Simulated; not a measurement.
# Straining La2O3 (P-3m1): density functionals against G0W0, part 2 of 2

Wanted: gap changes of La2O3 (P-3m1) under several strains (per length; ions relaxed at each).

A semilocal functional, HSE06 and G0W0, plane waves, PAW. Known limits of the many-body steps: not at the basis limit; f levels unsure; no spin-orbit coupling; coarse k mesh.

So far. Step 12 (Hydrostatic +2.0 %: G0W0): The gap on the mesh goes from 3.72 eV to 5.31 eV, a correction of +1.59 eV. Between the two edge states, bare exchange in place of the xc potential would open the gap by 10.56 eV, and correlation takes back 8.97 eV. Step 13 (Hydrostatic +2.0 %: HSE06): The gap stands +1.42 eV against PBE.

## (15) Uniaxial along z +1.5 %: PBE

input.yaml

```yaml
crystal:
  lattice:
    - [3.930777878, 0.0, 0.0]
    - [-1.965388939, 3.404153499, 0.0]
    - [0.0, 0.0, 6.2036328228]
  atoms:
    - { symbol: La, position: [0.6666666667, 0.3333333333, 0.7526591112] }
    - { symbol: La, position: [0.3333333333, 0.6666666667, 0.2473408888] }
    - { symbol: O, position: [0.6666666667, 0.3333333333, 0.3549578933] }
    - { symbol: O, position: [0.3333333333, 0.6666666667, 0.6450421067] }
    - { symbol: O, position: [0.0, 0.0, 0.0] }
kpoints:
  mp_grid: { grid: [12, 12, 4] }
  band_path:
    path:
      - [0.0, 0.0, 0.0]
      - [0.5, 0.0, 0.0]
      - [0.33333333, 0.33333333, 0.0]
      - [0.0, 0.0, 0.5]
      - [0.5, 0.0, 0.5]
      - [0.33333333, 0.33333333, 0.5]
    npoints: 1
hamiltonian:
  xc: pbe
  pseudopotentials: { kind: paw, paw: { folder: soft_1 } }
scf:
  occupations: { method: fermi_dirac, width: 0.02 }
  n_extra_bands: 5
output:
  eigenvalues: true
  forces: true
  stress: true
```

Command:

```sh
> dft run input.yaml --threads 2 --pin off --max-ram 73728MiB --backend cuda --events-out ev --progress --plain --runs-dir out --devices 1 --max-vram 13GiB
```

Run time: 11 s. Hardware: 1 × NVIDIA H100 80GB HBM3 (shared by 6 runs) with 2 threads of AMD EPYC 7R13 (Zen 3), shared host; peak memory 0.99 GiB; 15 s of CPU time.

This step gave:

```
pressure             : 0.4154 GPa
gap                  : 3.838 eV
valence top at       : k = (0.250, 0.250, -0.500)
conduction bottom at : M
least direct gap     : 3.964 eV
```

The gap is indirect, with the least direct gap 0.13 eV higher.

## (16) Uniaxial along z +1.5 %: G0W0

This step: G0W0 on PBE, plane waves, PAW; PAW set soft_1.

input.yaml, the sections that differ from step 15:

```yaml
kpoints:
  mp_grid: { grid: [6, 6, 2] }
scf:
  occupations: { method: fixed }
gw:
  n_empty_bands: 307
  ecut_chi: 140
  qp_bands: [v2, c2]
  qp_kpoints: band_edges
  screening: { model: contour_deformation }
# crystal, hamiltonian: as in step 15
# output: removed
```

It took 26 s on 1 × NVIDIA H100 80GB HBM3 (shared by 6 runs) with 2 threads; peak memory 1.4 GiB.

Numbers from this step:

```yaml
bands_summed: 327
rpa_eps_infinity_on_this_mesh_eigenvalues: 4.476, 4.593, 4.593
plane_waves_in_the_screening_matrix: 311
g0w0_gap_on_the_mesh: 5.460 eV
k_of_the_valence_top: 0.1667, 0.3333, -0.5
k_of_the_conduction_bottom: 0.3333, 0.3333, 0
starting_gap_on_the_mesh: 3.850 eV
least_direct_g0w0_gap_on_the_computed_points: 5.544 eV
```

The gap on the mesh goes from 3.85 eV to 5.46 eV, a correction of +1.61 eV, though a band edge has moved to another state.

## (17) Uniaxial along z +1.5 %: HSE06

This step: DFT, HSE06, plane waves, PAW; PAW set soft_1.

Edit input.yaml of step 16 so:

```diff
@@ -13,4 +13,13 @@
   mp_grid: { grid: [6, 6, 2] }
+  band_path:
+    path:
+      - [0.0, 0.0, 0.0]
+      - [0.5, 0.0, 0.0]
+      - [0.33333333, 0.33333333, 0.0]
+      - [0.0, 0.0, 0.5]
+      - [0.5, 0.0, 0.5]
+      - [0.33333333, 0.33333333, 0.5]
+    npoints: 1
 hamiltonian:
-  xc: pbe
+  xc: hse06
   pseudopotentials: { kind: paw, paw: { folder: soft_1 } }
@@ -18,7 +27,8 @@
   occupations: { method: fixed }
-gw:
-  n_empty_bands: 307
-  ecut_chi: 140
-  qp_bands: [v2, c2]
-  qp_kpoints: band_edges
-  screening: { model: contour_deformation }
+  n_extra_bands: 5
+output:
+  eigenvalues: true
+  write_density: true
+  write_potential: true
+  elf: true
+  volumetric_format: npy
```

Run time: 29 s. Hardware: 1 × NVIDIA H100 80GB HBM3 (shared by 6 runs) with 2 threads; peak memory 1.4 GiB.

Numbers from this step:

```
gap                  : 5.321 eV
valence top at       : L
conduction bottom at : K
least direct gap     : 5.416 eV
```

The gap stands +1.48 eV against PBE, and the valence top moves to (0.500, 0.000, 0.500), and the conduction bottom moves to (0.333, 0.333, 0.000).

## (18) Biaxial in xy +3.0 %: relaxing the ions

This step: DFT, PBE, plane waves, PAW; PAW set soft_1.

The cell differs from the one that the last finished run ended in (a 3.931 → 4.049 Å, b 3.931 → 4.049 Å, c 6.204 → 6.112 Å).

input.yaml

```yaml
crystal:
  lattice:
    - [4.0487012144, 0.0, 0.0]
    - [-2.0243506072, 3.506278104, 0.0]
    - [0.0, 0.0, 6.11195352]
  atoms:
    - { symbol: La, position: [0.6666666667, 0.3333333333, 0.7539413369] }
    - { symbol: La, position: [0.3333333333, 0.6666666667, 0.2460586631] }
    - { symbol: O, position: [0.6666666667, 0.3333333333, 0.3539565623] }
    - { symbol: O, position: [0.3333333333, 0.6666666667, 0.6460434377] }
    - { symbol: O, position: [0.0, 0.0, 0.0] }
kpoints:
  mp_grid: { grid: [6, 6, 4] }
hamiltonian:
  xc: pbe
  pseudopotentials: { kind: paw, paw: { folder: soft_1 } }
scf:
  occupations: { method: fermi_dirac, width: 0.02 }
relax:
  f_tol: 0.01
```

The job ended after 6.8 s (1 × NVIDIA H100 80GB HBM3 (shared by 6 runs) with 2 threads; peak memory 0.99 GiB; 4.7 s of CPU time).

Step by step:

```tsv
step	energy less that of the first step (eV)	largest force component (eV/Å)
1	0.0000	0.3632
2	0.1216	1.5210
3	-0.0068	0.0262
4	-0.0069	0.0192
5	-0.0069	0.0008
```

Relaxation step 2 was tried and not accepted.

Forces are held to the 12 operations that the run works with; a distortion that breaks them can't arise in this run.

The atoms that moved most (Å):

```tsv
atom	dx	dy	dz	length
La1	0.000	0.000	-0.018	0.018
La2	0.000	0.000	0.018	0.018
```

Final coordinates:

```cif
data_structure
_symmetry_space_group_name_H-M 'P 1'
_symmetry_Int_Tables_number 1
_cell_length_a 4.0487
_cell_length_b 4.0487
_cell_length_c 6.1120
_cell_angle_alpha 90.000
_cell_angle_beta 90.000
_cell_angle_gamma 120.000
_cell_volume 86.76
loop_
_atom_site_label
_atom_site_type_symbol
_atom_site_fract_x
_atom_site_fract_y
_atom_site_fract_z
_atom_site_occupancy
La1 La 0.66667 0.33333 0.75098 1
La2 La 0.33333 0.66667 0.24902 1
O3 O 0.66667 0.33333 0.35343 1
O4 O 0.33333 0.66667 0.64657 1
O5 O 0.00000 0.00000 0.00000 1
```

## (19) Biaxial in xy +3.0 %: PBE

input.yaml

```yaml
crystal:
  lattice:
    - [4.0487012144, 0.0, 0.0]
    - [-2.0243506072, 3.506278104, 0.0]
    - [0.0, 0.0, 6.11195352]
  atoms:
    - { symbol: La, position: [0.6666666667, 0.3333333333, 0.7509805552] }
    - { symbol: La, position: [0.3333333333, 0.6666666667, 0.2490194448] }
    - { symbol: O, position: [0.6666666667, 0.3333333333, 0.353428397] }
    - { symbol: O, position: [0.3333333333, 0.6666666667, 0.646571603] }
    - { symbol: O, position: [0.0, 0.0, 0.0] }
kpoints:
  mp_grid: { grid: [12, 12, 4] }
  band_path:
    path:
      - [0.0, 0.0, 0.0]
      - [0.5, 0.0, 0.0]
      - [0.33333333, 0.33333333, 0.0]
      - [0.0, 0.0, 0.5]
      - [0.5, 0.0, 0.5]
      - [0.33333333, 0.33333333, 0.5]
    npoints: 1
hamiltonian:
  xc: pbe
  pseudopotentials: { kind: paw, paw: { folder: soft_1 } }
scf:
  occupations: { method: fermi_dirac, width: 0.02 }
  n_extra_bands: 5
output:
  eigenvalues: true
  forces: true
  stress: true
```

Wall time 6.5 s (1 × NVIDIA H100 80GB HBM3 (shared by 6 runs) with 2 threads); peak memory 0.98 GiB; 6.5 s of CPU time.

Numbers from this step:

| Property | Result |
| --- | --- |
| pressure | -5.242 GPa |
| gap | 3.617 eV |
| valence top at | L |
| conduction bottom at | K |
| least direct gap | 3.950 eV |

The gap is indirect, with the least direct gap 0.33 eV higher. The pressure of -5 GPa says that this functional would shrink the cell; it is kept.

## (20) Biaxial in xy +3.0 %: G0W0

This step: G0W0 on PBE, plane waves, PAW; PAW set soft_1.

input.yaml, the sections that differ from step 19:

```yaml
kpoints:
  mp_grid: { grid: [6, 6, 2] }
scf:
  occupations: { method: fixed }
gw:
  n_empty_bands: 307
  ecut_chi: 140
  qp_bands: [v2, c2]
  qp_kpoints: band_edges
  screening: { model: contour_deformation }
# crystal, hamiltonian: as in step 19
# output: removed
```

Wall time 18 s (1 × NVIDIA H100 80GB HBM3 (shared by 6 runs) with 2 threads); peak memory 1.4 GiB; 23 s of CPU time.

This step gave:

* bands summed: 327
* RPA ε∞ on this mesh (eigenvalues): 4.557, 4.557, 4.575
* plane waves in the screening matrix: 311
* G0W0 gap on the mesh: 5.157 eV
* k of the valence top: 0, -0.5, -0.5
* k of the conduction bottom: 0.3333, 0.3333, 0
* starting gap on the mesh: 3.620 eV
* least direct G0W0 gap on the computed points: 5.512 eV

The gap on the mesh goes from 3.62 eV to 5.16 eV, a correction of +1.54 eV. Between the two edge states, bare exchange in place of the xc potential would open the gap by 10.46 eV, and correlation takes back 8.92 eV.

## (21) Biaxial in xy +3.0 %: HSE06

This step: DFT, HSE06, plane waves, PAW; PAW set soft_1.

Edit input.yaml of step 20 so:

```diff
@@ -13,4 +13,13 @@
   mp_grid: { grid: [6, 6, 2] }
+  band_path:
+    path:
+      - [0.0, 0.0, 0.0]
+      - [0.5, 0.0, 0.0]
+      - [0.33333333, 0.33333333, 0.0]
+      - [0.0, 0.0, 0.5]
+      - [0.5, 0.0, 0.5]
+      - [0.33333333, 0.33333333, 0.5]
+    npoints: 1
 hamiltonian:
-  xc: pbe
+  xc: hse06
   pseudopotentials: { kind: paw, paw: { folder: soft_1 } }
@@ -18,7 +27,4 @@
   occupations: { method: fixed }
-gw:
-  n_empty_bands: 307
-  ecut_chi: 140
-  qp_bands: [v2, c2]
-  qp_kpoints: band_edges
-  screening: { model: contour_deformation }
+  n_extra_bands: 5
+output:
+  eigenvalues: true
```

Wall time 28 s (1 × NVIDIA H100 80GB HBM3 (shared by 6 runs) with 2 threads); peak memory 1.4 GiB; 32 s of CPU time.

This step gave:

| Property | Result |
| --- | --- |
| gap | 5.018 eV |
| valence top at | L |
| conduction bottom at | K |
| least direct gap | 5.398 eV |

The gap stands +1.40 eV against PBE.

## (22) Uniaxial along x -3.0 %: relaxing the ions

This step: DFT, PBE, plane waves, PAW; PAW set soft_1.

The cell differs from the one that the last finished run ended in (a 4.049 → 3.813 Å, b 4.049 → 3.902 Å, γ 120.0 → 119.3°).

input.yaml

```yaml
crystal:
  lattice:
    - [3.8128545417, 0.0, 0.0]
    - [-1.9064272708, 3.404153499, 0.0]
    - [0.0, 0.0, 6.11195352]
  atoms:
    - { symbol: La, position: [0.6666666667, 0.3333333333, 0.7539413369] }
    - { symbol: La, position: [0.3333333333, 0.6666666667, 0.2460586631] }
    - { symbol: O, position: [0.6666666667, 0.3333333333, 0.3539565623] }
    - { symbol: O, position: [0.3333333333, 0.6666666667, 0.6460434377] }
    - { symbol: O, position: [0.0, 0.0, 0.0] }
kpoints:
  mp_grid: { grid: [6, 6, 4] }
hamiltonian:
  xc: pbe
  pseudopotentials: { kind: paw, paw: { folder: soft_1 } }
scf:
  occupations: { method: fermi_dirac, width: 0.02 }
relax:
  f_tol: 0.01
```

Wall time 7.5 s (1 × NVIDIA H100 80GB HBM3 (shared by 6 runs) with 2 threads); peak memory 1 GiB; 6.4 s of CPU time.

Relaxation path:

```tsv
step	energy less that of the first step (eV)	largest force component (eV/Å)
1	0.0000	0.2256
2	0.0073	0.5803
3	-0.0081	0.0921
4	-0.0095	0.0055
5	-0.0095	0.0055
```

Relaxation step 2 was tried and not accepted.

The run keeps the 4 symmetry operations that it works with, so distortions that break them were not tested.

The atoms that moved most (Å):

```tsv
atom	dx	dy	dz	length
La2	0.000	0.022	-0.007	0.023
La1	0.000	-0.022	0.007	0.023
O4	0.000	0.011	-0.007	0.013
O3	0.000	-0.011	0.007	0.013
```

## (23) Uniaxial along x -3.0 %: PBE

input.yaml

```yaml
crystal:
  lattice:
    - [3.8128545417, 0.0, 0.0]
    - [-1.9064272708, 3.404153499, 0.0]
    - [0.0, 0.0, 6.11195352]
  atoms:
    - { symbol: La, position: [0.6634428168, 0.3268856337, 0.7551140091] }
    - { symbol: La, position: [0.3365571832, 0.6731143663, 0.2448859909] }
    - { symbol: O, position: [0.6650121903, 0.3300243806, 0.3550236984] }
    - { symbol: O, position: [0.3349878097, 0.6699756194, 0.6449763016] }
    - { symbol: O, position: [0.0, 0.0, 0.0] }
kpoints:
  mp_grid: { grid: [12, 12, 4] }
  band_path:
    path:
      - [0.0, 0.0, 0.0]
      - [0.5, 0.0, 0.0]
      - [0.33333333, 0.33333333, 0.0]
      - [0.0, 0.0, 0.5]
      - [0.5, 0.0, 0.5]
      - [0.33333333, 0.33333333, 0.5]
    npoints: 1
hamiltonian:
  xc: pbe
  pseudopotentials: { kind: paw, paw: { folder: soft_1 } }
scf:
  occupations: { method: fermi_dirac, width: 0.02 }
  n_extra_bands: 5
output:
  eigenvalues: true
  forces: true
  stress: true
  write_density: true
  write_potential: true
  elf: true
  volumetric_format: npy
```

Run time: 41 s. Hardware: 1 × NVIDIA H100 80GB HBM3 (shared by 6 runs) with 2 threads; peak memory 1 GiB; 76 s of CPU time.

Numbers from this step:

```
pressure             : 6.464 GPa
gap                  : 3.750 eV
valence top at       : k = (-0.500, 0.250, -0.500)
conduction bottom at : k = (0.000, -0.500, 0.000)
least direct gap     : 3.961 eV
```

The gap is indirect, with the least direct gap 0.21 eV higher. The pressure of 6 GPa says that this functional would expand the cell; it is kept.

## (24) Uniaxial along x -3.0 %: G0W0

This step: G0W0 on PBE, plane waves, PAW; PAW set soft_1.

input.yaml, the sections that differ from step 23:

```yaml
kpoints:
  mp_grid: { grid: [6, 6, 2] }
scf:
  occupations: { method: fixed }
gw:
  n_empty_bands: 307
  ecut_chi: 140
  qp_bands: [v2, c2]
  qp_kpoints: band_edges
  screening: { model: contour_deformation }
# crystal, hamiltonian: as in step 23
# output: removed
```

The job ended after 52 s (1 × NVIDIA H100 80GB HBM3 (shared by 6 runs) with 2 threads; peak memory 1.6 GiB; 83 s of CPU time).

This step gave:

```
bands summed                                 : 327
RPA ε∞ on this mesh (eigenvalues)            : 4.513, 4.625, 4.686
plane waves in the screening matrix          : 299
G0W0 gap on the mesh                         : 5.445 eV
k of the valence top                         : -0.5, 0.1667, -0.5
k of the conduction bottom                   : 0.3333, 0.3333, 0
starting gap on the mesh                     : 3.786 eV
least direct G0W0 gap on the computed points : 5.508 eV
```

The gap on the mesh goes from 3.79 eV to 5.44 eV, a correction of +1.66 eV, though a band edge has moved to another state. The start differs from the 3.75 eV found before because this mesh misses an edge.

## (25) Uniaxial along x -3.0 %: HSE06

This step: DFT, HSE06, plane waves, PAW; PAW set soft_1.

Edit input.yaml of step 24 so:

```diff
@@ -13,4 +13,13 @@
   mp_grid: { grid: [6, 6, 2] }
+  band_path:
+    path:
+      - [0.0, 0.0, 0.0]
+      - [0.5, 0.0, 0.0]
+      - [0.33333333, 0.33333333, 0.0]
+      - [0.0, 0.0, 0.5]
+      - [0.5, 0.0, 0.5]
+      - [0.33333333, 0.33333333, 0.5]
+    npoints: 1
 hamiltonian:
-  xc: pbe
+  xc: hse06
   pseudopotentials: { kind: paw, paw: { folder: soft_1 } }
@@ -18,7 +27,4 @@
   occupations: { method: fixed }
-gw:
-  n_empty_bands: 307
-  ecut_chi: 140
-  qp_bands: [v2, c2]
-  qp_kpoints: band_edges
-  screening: { model: contour_deformation }
+  n_extra_bands: 5
+output:
+  eigenvalues: true
```

Elapsed: 44 s, on 1 × NVIDIA H100 80GB HBM3 (shared by 6 runs) with 2 threads; peak memory 1.5 GiB; 47 s of CPU time.

Numbers from this step:

- gap: 5.316 eV
- valence top at: k = (-0.500, 0.167, -0.500)
- conduction bottom at: k = (0.000, -0.500, 0.000)
- least direct gap: 5.417 eV

The gap stands +1.57 eV against PBE.

## (26) Gaps under strain

Gaps in eV; G0W0 is the start's gap plus the shift on one mesh and one count of bands for all cells.

```tsv
strain	PBE	G0W0@PBE	HSE06	change, PBE	change, G0W0@PBE	change, HSE06
unstrained	3.84	5.40	5.29	-	-	-
hydrostatic +4.0 %	3.56	5.24	4.97	−0.280	−0.164	−0.321
hydrostatic +2.0 %	3.72	5.31	5.13	−0.127	−0.091	−0.158
uniaxial along z +1.5 %	3.84	5.46	5.32	−0.006	+0.061	+0.029
biaxial in xy +3.0 %	3.62	5.16	5.02	−0.227	−0.242	−0.274
uniaxial along x -3.0 %	3.75	5.44	5.32	−0.093	+0.046	+0.024
```

## (27) What came out

```json
{
  "unstrained": "PBE 3.84, G0W0@PBE 5.40, HSE06 5.29 eV",
  "hydrostatic +4.0 %": "PBE 3.56, G0W0@PBE 5.24, HSE06 4.97 eV",
  "hydrostatic +2.0 %": "PBE 3.72, G0W0@PBE 5.31, HSE06 5.13 eV",
  "uniaxial along z +1.5 %": "PBE 3.84, G0W0@PBE 5.46, HSE06 5.32 eV",
  "biaxial in xy +3.0 %": "PBE 3.62, G0W0@PBE 5.16, HSE06 5.02 eV",
  "uniaxial along x -3.0 %": "PBE 3.75, G0W0@PBE 5.44, HSE06 5.32 eV"
}
```

In words: Hydrostatic +4.0 %: the G0W0@PBE gap changes by −0.16 eV. Hydrostatic +2.0 %: the G0W0@PBE gap changes by −0.09 eV. Uniaxial along z +1.5 %: the G0W0@PBE gap changes by +0.06 eV. Biaxial in xy +3.0 %: the G0W0@PBE gap changes by −0.24 eV. The slope for hydrostatic strain is −0.041 eV for each per cent, between unstrained and hydrostatic +4.0 %. The slope for uniaxial z strain is +0.041 eV for each per cent, between unstrained and uniaxial along z +1.5 %. The slope for biaxial xy strain is −0.081 eV for each per cent, between unstrained and biaxial in xy +3.0 %. PBE misses the unstrained G0W0@PBE gap by −1.56 eV but its changes by 0.139 eV at most. HSE06 misses the unstrained G0W0@PBE gap by −0.11 eV but its changes by 0.157 eV at most. Levels are read on the mesh, at the zone's corners and at the band edges found on the unstrained path, so a valley that moves off them is missed. The count of screening plane waves jumps between cells, which leaves noise of a few hundredths of an eV in G0W0. The 6×6×2 mesh is coarse for this cell (its supercell is 12 Å along the shortest edge). The RPA ε∞ on it, from the PBE start, is 4.53 and 4.61; such meshes misread the long-range screening, most where the gap is narrow. Empty 4f levels lie among the conduction bands. Their place in the start is unsure; it enters the screening, and the edge itself where they lie low. The many-body steps are scalar-relativistic: spin-orbit coupling is not in them.

[Paths, hosts, dates, memory and timing lines, banners, echoed tables and standing remarks are left out of the program output.]

[Logs are printed without paths, hosts, clocks, repeated set-up lines and the standing remarks that a program may print on its own settings, such as how far it seeks lower states.]

[Runs of the session that timed out or met a known fault of the program may be left out.]

[Cells called generated may have been cut or substituted from an entry of the Crystallography Open Database or the Materials Project.]

[Hosts, paths, dates, database ids (printed as entryN), source tags and the programs' standing remarks are cut or masked in the printed files.]
